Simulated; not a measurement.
# The substitutional impurity P_Si in SiC (P6_3mc) at charge 0

One charge state (0) of a substitutional impurity in SiC (P6_3mc), run in a cell of 108 host atoms with 1 Si taken out and 1 P put in.

Method: plane-wave PAW DFT, r2SCAN and HSE06; relaxation and single points of a defect supercell.

This is a report of a sequence of runs, with most program output left out.

In doubt: a hybrid run on one k-point (steps 3, 4), which bears on gaps, levels and energies.

### Step 1. Starting point

The cell holds 108 atoms: 53 Si, 54 C and 1 P. Its edges and angles: a = 9.236 Å, b = 9.236 Å, c = 15.108 Å, α = 90.0°, β = 90.0°, γ = 120.0°. It derives from SiC (space group P6_3mc). Nearest the centre at fractional (0.667, 0.667, 0.500): P101 at 0.00 Å, C71 at 1.89 Å, C107 at 1.89 Å, C59 at 1.89 Å, C104 at 1.89 Å, Si77 at 3.08 Å, Si53 at 3.08 Å, Si5 at 3.08 Å.

The host's dielectric constants go in as inputs: (7.09, 7.09, 7.35) for the electrons alone, (10.43, 10.43, 10.95) with the ions, computed on the host (DFPT, PBEsol, on the r2SCAN cell), and a cell off the functional's own equilibrium shifts the ionic part.

The cell's shortest repeat is 9.2 Å.

The run is spin-polarised, with the moment locked to 1 μB.

### Step 2. Geometry, r2SCAN

Each atom starts 0.05 Å or so off its site in a random direction: a symmetric start keeps its symmetry, and would miss off-centre moves and Jahn–Teller distortions. Forces are taken at one point at (¼, ¼, ¼). The electron count is odd, so at least one spin is unpaired; this run locks the moment at 1 μB.

Input file q0_M1.relax/input.yaml:

```yaml
crystal:
  lattice:
    - [3.07866498, 0.0, 0.0]
    - [-1.53933249, 2.66620208, 0.0]
    - [0.0, 0.0, 15.1078644]
  atoms:
    - { symbol: Si, position: [0.333333, 0.666667, 0.832985] }
    - { symbol: Si, position: [0.666667, 0.333333, 0.332985] }
    - { symbol: Si, position: [0.666667, 0.333333, 0.666501] }
    - { symbol: Si, position: [0.333333, 0.666667, 0.166501] }
    - { symbol: Si, position: [0.0, 0.0, 0.499722] }
    - { symbol: Si, position: [0.0, 0.0, 0.999722] }
    - { symbol: C, position: [0.0, 0.0, 0.874367] }
    - { symbol: C, position: [0.0, 0.0, 0.374367] }
    - { symbol: C, position: [0.333333, 0.666667, 0.707997] }
    - { symbol: C, position: [0.666667, 0.333333, 0.207997] }
    - { symbol: C, position: [0.666667, 0.333333, 0.541528] }
    - { symbol: C, position: [0.333333, 0.666667, 0.041528] }
  supercell: [3, 3, 1]
  defects: [{ substitution: { at: 100, symbol: P } }]
basis:
  ecutwfc: 500
  xc_grid: 2
hamiltonian:
  xc: r2scan
  pseudopotentials: { kind: paw, paw: { folder: soft_1 } }
kpoints:
  mp_grid: { grid: [1, 1, 1], shift: [0.25, 0.25, 0.25] }
magnetization:
  spin_polarized: true
  initial_magnetization: 1
  spin_locking: { lock_magnetization: hard }
scf:
  occupations: { method: fixed }
  max_iter: 100
output:
  forces: true
  charged_corrections:
    epsilon: [7.09, 7.09, 7.35]
    static_epsilon: [10.43, 10.43, 10.95]
    defect_position: [0.666667, 0.666667, 0.499722]
relax:
  f_tol: 0.02
  max_steps: 60
  random_displacement: { amplitude: 0.05, seed: 7288 }
checkpoint:
  write: "../q0_M1.relax.run"
  compress: false
  write_wavefunctions: true
  write_every: 100000
```

On the command line:

```sh
dft run input.yaml --threads 8 --pin off --max-ram 18841MiB --backend cpu --events-out ev --progress --plain --runs-dir out
```

Run time: 4.9 min. Hardware: 8 threads of Arm Neoverse V2, shared host; peak memory 5.4 GiB.

The steps of the relaxation:

```csv
step,energy less that of the first step (eV),largest force component (eV/Å)
1,0.0000,2.6659
2,-2.7718,1.4011
3,-3.7912,0.1861
4,-3.8001,0.0600
5,-3.8040,0.0758
6,-3.8068,0.0581
7,-3.8096,0.0493
8,-3.8103,0.0207
9,-3.8104,0.0095
```

The atoms that moved most (Å, from the sites as typed, ahead of the random displacement):

| atom | dx | dy | dz | length |
| --- | --- | --- | --- | --- |
| C104 | -0.014 | 0.017 | 0.060 | 0.064 |
| C59 | -0.004 | 0.058 | -0.016 | 0.060 |
| C107 | -0.051 | -0.025 | -0.018 | 0.060 |
| C71 | 0.040 | -0.023 | -0.016 | 0.049 |
| Si5 | -0.019 | 0.022 | -0.012 | 0.032 |
| Si62 | -0.024 | 0.021 | 0.003 | 0.032 |
| Si53 | -0.027 | 0.008 | -0.012 | 0.031 |
| Si99 | 0.000 | -0.013 | 0.021 | 0.024 |

The largest force component ends at 0.0095 eV/Å, within the tolerance of 0.02 eV/Å. The energy fell by 3.81 eV, counted from the randomly displaced start.

Neighbours of P101 at the end:

```csv
atom,distance (Å)
C71,1.822
C104,1.833
C107,1.833
C59,1.837
Si77,3.079
Si63,3.080
Si65,3.080
Si5,3.086
Si50,3.087
Si53,3.087
Si62,3.088
Si98,3.090
Si29,3.095
Si89,3.096
Si99,3.102
Si51,3.106
```

### Step 3. Relaxing the atoms, HSE06

A change of functional changes the forces, most of all where a carrier localises, so the structure is relaxed again under HSE06.

Input file q0_M1.hrelax/input.yaml:

```yaml
crystal:
  checkpoint: "../q0_M1.relax.run"
  host: checkpoint
basis:
  ecutwfc: 420
  xc_grid: 2
hamiltonian:
  xc: hse06
  pseudopotentials: { kind: paw, paw: { folder: soft_1 } }
kpoints:
  mp_grid: { grid: [1, 1, 1], shift: [0.25, 0.25, 0.25] }
magnetization:
  spin_polarized: true
  initial_magnetization: 1
  spin_locking: { lock_magnetization: hard }
scf:
  occupations: { method: fixed }
  max_iter: 100
output:
  forces: true
  charged_corrections:
    epsilon: [7.09, 7.09, 7.35]
    static_epsilon: [10.43, 10.43, 10.95]
    defect_position: [0.666667, 0.666667, 0.499722]
relax:
  f_tol: 0.03
  max_steps: 40
  escape_saddle: false
checkpoint:
  write: "../q0_M1.hrelax.run"
  compress: false
  write_wavefunctions: true
  write_every: 100000
```

It took 19 min on 8 threads; peak memory 6.2 GiB; 2.4 h of CPU time.

Hardly anything moved in the relaxation; the energy changed by under 0.2 meV an atom.

The largest force component ends at 0.0053 eV/Å, within the tolerance of 0.03 eV/Å. The energy fell by 0.00 eV.

Neighbours of P101 at the end:

```
atom  distance (Å)
 C71         1.818
C107         1.829
C104         1.830
 C59         1.832
Si63         3.078
Si77         3.079
Si65         3.080
 Si5         3.086
Si50         3.086
Si62         3.086
Si53         3.087
Si98         3.089
Si29         3.094
Si89         3.095
Si99         3.099
Si51         3.104
```

### Step 4. Single point

This run also reports how far each state near the gap is spread, and the spin density at the nuclei.

Input file q0_M1.hybq/input.yaml:

```yaml
crystal:
  checkpoint: "../q0_M1.hrelax.run"
  host: checkpoint
basis:
  ecutwfc: 420
  xc_grid: 2
hamiltonian:
  xc: hse06
  pseudopotentials: { kind: paw, paw: { folder: soft_1 } }
kpoints:
  mp_grid: { grid: [1, 1, 1], shift: [0.25, 0.25, 0.25] }
magnetization:
  spin_polarized: true
  initial_magnetization: 1
  spin_locking: { lock_magnetization: hard }
scf:
  occupations: { method: fixed }
  max_iter: 100
output:
  forces: true
  charged_corrections:
    epsilon: [7.09, 7.09, 7.35]
    static_epsilon: [10.43, 10.43, 10.95]
    defect_position: [0.666667, 0.666667, 0.499722]
  eigenvalues: true
  eigenstates: { localisation: true }
  populations: true
  efg: {}
  write_density: true
  write_potential: true
  volumetric_format: npy
checkpoint:
  read: "../q0_M1.hrelax.run"
  write: "../q0_M1.hybq.run"
  compress: false
  write_wavefunctions: false
  write_every: 100000
```

Elapsed: 5.8 min, on 8 threads; peak memory 5.9 GiB.

From eigenstates.tsv, first k-point; energies on the run's zero. The participation number counts the atoms that a state is spread over, of 108; bands count from 0.

```
spin  band  energy (eV)  occupation  participation  largest share on  share
down   210        8.121        1.00           66.3               C36   0.03
down   211        8.210        1.00           71.2               C44   0.03
down   212        8.367        1.00           75.0               C55   0.03
down   213        8.401        1.00           74.2               C31   0.02
down   214        8.470        1.00           69.7               C91   0.03
down   215        8.618        1.00           80.2               C19   0.02
down   216       12.300        0.00           97.9              P101   0.02
down   217       12.316        0.00          100.5              P101   0.02
down   218       12.601        0.00           95.7              P101   0.02
down   219       12.615        0.00           96.4              Si64   0.02
down   220       12.873        0.00          103.9              P101   0.02
  up   211        8.205        1.00           71.4               C44   0.03
  up   212        8.363        1.00           74.9               C55   0.03
  up   213        8.393        1.00           73.8               C24   0.02
  up   214        8.464        1.00           69.8               C91   0.03
  up   215        8.612        1.00           80.1               C19   0.02
  up   216       11.960        1.00           69.5              P101   0.03
  up   217       12.283        0.00           99.7              P101   0.02
  up   218       12.486        0.00           73.5              Si64   0.03
  up   219       12.582        0.00           95.3              P101   0.02
  up   220       12.824        0.00          102.7              P101   0.02
  up   221       13.300        0.00           93.6              P101   0.03
```

Under HSE06 at one point at (¼, ¼, ¼), the highest filled state is spin up, spread over 70 of 108 atoms, and the lowest empty one, 0.32 eV above it, is spin up, spread over 100 of 108 atoms.

Valence electrons by atom (Löwdin), nearest atoms first, with the excess over far atoms of the same element, which can also hold differences between inequivalent host sites (the log counts sites from 0):

```csv
atom,distance from the centre (Å),electrons,excess
P101,0.02,3.732,-
C59,1.82,4.909,-0.046
C107,1.82,4.909,-0.046
C104,1.83,4.908,-0.047
C71,1.84,4.899,-0.055
Si89,3.08,2.983,0.014
Si50,3.08,2.965,-0.004
Si29,3.08,2.984,0.015
```

The largest moments in the atoms' spheres: P101 0.01, C59 0.01, C107 0.01, C11 0.01, C43 0.01, Si51 0.01 μB.

Contact couplings A = (2/3) μ0 ge μB gN μN ρs / (2S h), for each element's most abundant magnetic isotope:

```csv
atom,isotope,distance from the centre (Å),contact spin density (e/Å³),A (MHz)
C59,13C,1.82,0.403,67.1
C107,13C,1.82,0.392,65.3
C11,13C,4.74,0.249,41.4
C81,13C,5.66,0.190,31.6
C21,13C,5.66,0.189,31.4
C69,13C,4.73,0.181,30.2
C105,13C,3.61,0.159,26.5
C57,13C,3.61,0.154,25.6
C71,13C,1.84,0.147,24.4
C9,13C,5.65,0.144,23.9
```

Spin density in the ac plane at fractional y = 0.667, through the centre, with atoms of Si and C and P within 0.45 Å of it.

Ten even steps from '0' (-0.16 × 1e-2 e/Å³) to '9' (1.38 × 1e-2 e/Å³), each cell a mean:
```
11111111101111110111111111
11111111000111110111111101
21111110000011111111110112
52101100111111111100111114
11111111111122111111243211
10111111111122111011355311
11113211111111111101243111
43211111222100122111000244
97521112344322233211113689
97421112344321122211111369
74101111343210112211121136
21245421111123452112332101
12344321111234563111111111
21111111210112210000011113
41011111210111100000111113
21111111111111100001111112
11111111111111110001111111
11111111111111111111111111
11111111111111111111111111
11111111111111111111111111
22111111111111111111111122
11111111111111111111111111
11111111111111111111111111
11111111111111111111111111
```
Columns run along a (9.2 Å), rows up along c (15.1 Å). Atoms in or near the plane, at fractional coordinates: Si at (0.00, 0.50), Si at (0.00, 0.00), C at (0.00, 0.87), C at (0.00, 0.37), Si at (0.33, 0.50), Si at (0.33, 0.00), C at (0.33, 0.87), C at (0.33, 0.37), P at (0.67, 0.50), Si at (0.67, 0.00), C at (0.67, 0.87), C at (0.67, 0.38).

Electrostatic potential energy in the ac plane at fractional y = 0.667, through the centre, with atoms of Si and C and P within 0.45 Å of it. With pseudopotentials it is smooth inside the atoms' cores, unlike the true potential.

Ten even steps from '_' (-34 eV) to '@' (13 eV), each cell a mean:
```
----**%%@@@@##--------##@@@@%%**::--::==%%@@@@%%==::
**##@@@@@@@@@@%%****%%@@@@@@@@@@##**##%%@@@@@@@@%%**
__::%%@@@@@@%%==____==%%@@@@@@%%::__..**@@@@@@@@**..
::==%%######%%++::::**%%####%%%%==::--##%%####%%##--
@@@@@@%%##%%%%@@@@@@@@%%####%%@@@@@@@@@@%%####%%@@@@
@@@@@@@@@@@@@@@@@@@@@@@@@@@@@@@@@@@@@@@@@@@@@@@@@@@@
@@@@@@@@%%%%@@@@@@@@@@@@%%%%@@@@@@@@@@@@@@%%%%@@@@@@
@@@@%%######%%@@@@@@@@%%##**##%%@@@@@@@@%%####%%@@@@
@@@@@@%%##%%%%@@@@@@@@%%%%##%%@@@@@@@@@@%%####%%@@@@
@@@@@@@@@@@@@@@@@@@@@@@@@@@@@@@@@@@@@@@@@@@@@@@@@@@@
++**%%@@@@@@%%##++++##@@@@%%%%%%**++**%%%%%%@@@@##**
++::++%%@@%%**::====::##%%%%%%==______--##%%%%##----
----**%%@@@@**--------##@@@@%%++..__..==%%@@@@%%==::
**##@@@@@@@@@@##****%%@@@@@@@@%%**++**%%@@@@@@@@%%**
__--%%@@@@@@%%==____++%%@@@@@@##..__..**@@@@@@%%**..
::++%%%%####%%++::::**%%####%%%%==::==##%%####%%**--
@@@@@@%%##%%%%@@@@@@@@%%%%##%%@@@@@@@@@@%%####%%@@@@
@@@@@@@@@@@@@@@@@@@@@@@@@@@@@@@@@@@@@@@@@@@@@@@@@@@@
@@@@@@%%%%%%@@@@@@@@@@@@%%%%%%@@@@@@@@@@@@%%%%@@@@@@
@@@@%%##**##%%@@@@@@@@%%######@@@@@@@@@@%%####%%@@@@
@@@@%%%%##%%%%@@@@@@@@%%####%%@@@@@@@@@@%%####%%@@@@
@@@@@@@@@@@@@@@@@@@@@@@@@@@@@@@@@@@@@@@@@@@@@@@@@@@@
++**%%@@@@@@%%##++++##%%@@@@@@%%**++**%%@@@@@@@@%%**
++::++%%@@%%**::====::##%%@@%%++::++----%%@@@@##----
```
Columns run along a (9.2 Å; values clipped at the 3rd and 97th percentile), rows up along c (15.1 Å). Atoms in or near the plane, at fractional coordinates: Si at (0.00, 0.50), Si at (0.00, 0.00), C at (0.00, 0.87), C at (0.00, 0.37), Si at (0.33, 0.50), Si at (0.33, 0.00), C at (0.33, 0.87), C at (0.33, 0.37), P at (0.67, 0.50), Si at (0.67, 0.00), C at (0.67, 0.87), C at (0.67, 0.38).

Valence density in the ac plane at fractional y = 0.667, through the centre, with atoms of Si and C and P within 0.45 Å of it. It is the smooth field of the valence electrons, not physical close to the nuclei.

Values in e/Å³, 13 rows by 16 columns, each cell a mean:
```
0.6 0.3 0.2 0.2 0.4 0.6 0.4 0.2 0.2 0.3 0.6 0.5 0.3 0.2 0.2 0.5
1.5 0.8 0.3 0.4 1.0 1.6 1.1 0.4 0.3 0.7 1.5 1.4 0.5 0.2 0.5 1.3
0.4 0.3 0.2 0.3 0.3 0.4 0.3 0.3 0.2 0.3 0.4 0.3 0.3 0.2 0.3 0.3
0.1 0.2 0.6 0.5 0.2 0.1 0.2 0.5 0.6 0.2 0.1 0.1 0.4 0.6 0.4 0.1
0.1 0.2 0.4 0.4 0.2 0.1 0.2 0.4 0.4 0.2 0.1 0.1 0.3 0.5 0.3 0.1
0.2 0.3 0.4 0.3 0.3 0.2 0.2 0.3 0.4 0.3 0.3 0.3 0.3 0.4 0.3 0.2
0.2 0.4 0.3 0.4 0.3 0.2 0.3 0.4 0.4 0.6 0.4 0.5 0.5 0.3 0.4 0.3
1.2 0.5 0.2 0.2 0.8 1.2 0.7 0.2 0.2 0.6 1.3 1.1 0.3 0.1 0.3 1.0
1.1 0.6 0.3 0.4 0.8 1.1 0.8 0.4 0.3 0.6 1.0 0.9 0.4 0.3 0.5 1.0
0.1 0.2 0.3 0.3 0.1 0.1 0.1 0.3 0.3 0.2 0.1 0.1 0.2 0.3 0.2 0.1
0.1 0.3 0.7 0.5 0.2 0.1 0.2 0.5 0.7 0.3 0.1 0.1 0.4 0.7 0.4 0.1
0.1 0.2 0.3 0.2 0.1 0.1 0.1 0.2 0.3 0.2 0.1 0.1 0.2 0.3 0.2 0.1
0.2 0.4 0.5 0.5 0.4 0.2 0.4 0.5 0.5 0.4 0.2 0.3 0.5 0.5 0.5 0.3
```
Columns run along a (9.2 Å), rows up along c (15.1 Å). Atoms in or near the plane, at fractional coordinates: Si at (0.00, 0.50), Si at (0.00, 0.00), C at (0.00, 0.87), C at (0.00, 0.37), Si at (0.33, 0.50), Si at (0.33, 0.00), C at (0.33, 0.87), C at (0.33, 0.37), P at (0.67, 0.50), Si at (0.67, 0.00), C at (0.67, 0.87), C at (0.67, 0.38).

### Step 5. What came out

- charge: 0
- total moment: 1.00 μB, locked in the input
- energy gained in the first finished relaxation of this state as set up: 3.81 eV, from the randomly displaced start
- largest displacement from the ideal sites (HSE06): 0.07 Å, counted against the far atoms
- neighbours of P101 (HSE06): C 1.82, C 1.83, C 1.83, C 1.83, Si 3.08, Si 3.08, Si 3.08, Si 3.09, Si 3.09, Si 3.09, Si 3.09, Si 3.09, Si 3.09, Si 3.10 Å
- move of P101 off its site: 0.02 Å
- highest filled state at the first k-point: spin up, spread over 70 of 108 atoms
- lowest empty state at the first k-point: 0.32 eV above it, spin up, spread over 100 of 108 atoms
- largest moment in an atom's sphere: 0.01 μB on P101, 0.0 Å from the centre; 1 other comes within a tenth of that

**Reading.** At charge 0 the cell relaxes by 3.81 eV from its start (a figure that depends in part on that start) in its first finished relaxation; after the last one (HSE06) atoms stand up to 0.07 Å from the ideal sites; at the first k-point the highest filled state is spread over 70 of 108 atoms and the lowest empty one lies 0.32 eV above it. The energy fell by 3.810 eV from the randomly displaced start; against the sites as typed, C104 ends farthest off, by 0.06 Å. Under HSE06 the spin or a carrier reads as spread out; as far as it is, those hyperfine couplings shrink as the cell grows and aren't those of a centre alone. Keep in mind: one k-point off the zone centre stands for the whole zone.

[Logs are printed without paths, hosts, clocks, repeated set-up lines and the standing remarks that a program may print on its own settings, such as how far it seeks lower states.]

[Hosts, paths, dates, database ids (printed as entryN), source tags and the programs' standing remarks are cut or masked in the printed files.]

[A defect's name tells the site on which it was built; relaxed atoms can leave that site.]

[For some hosts the program warned that the k-mesh of the response run may be too coarse for force constants and the static dielectric constant; such warnings are not shown here.]
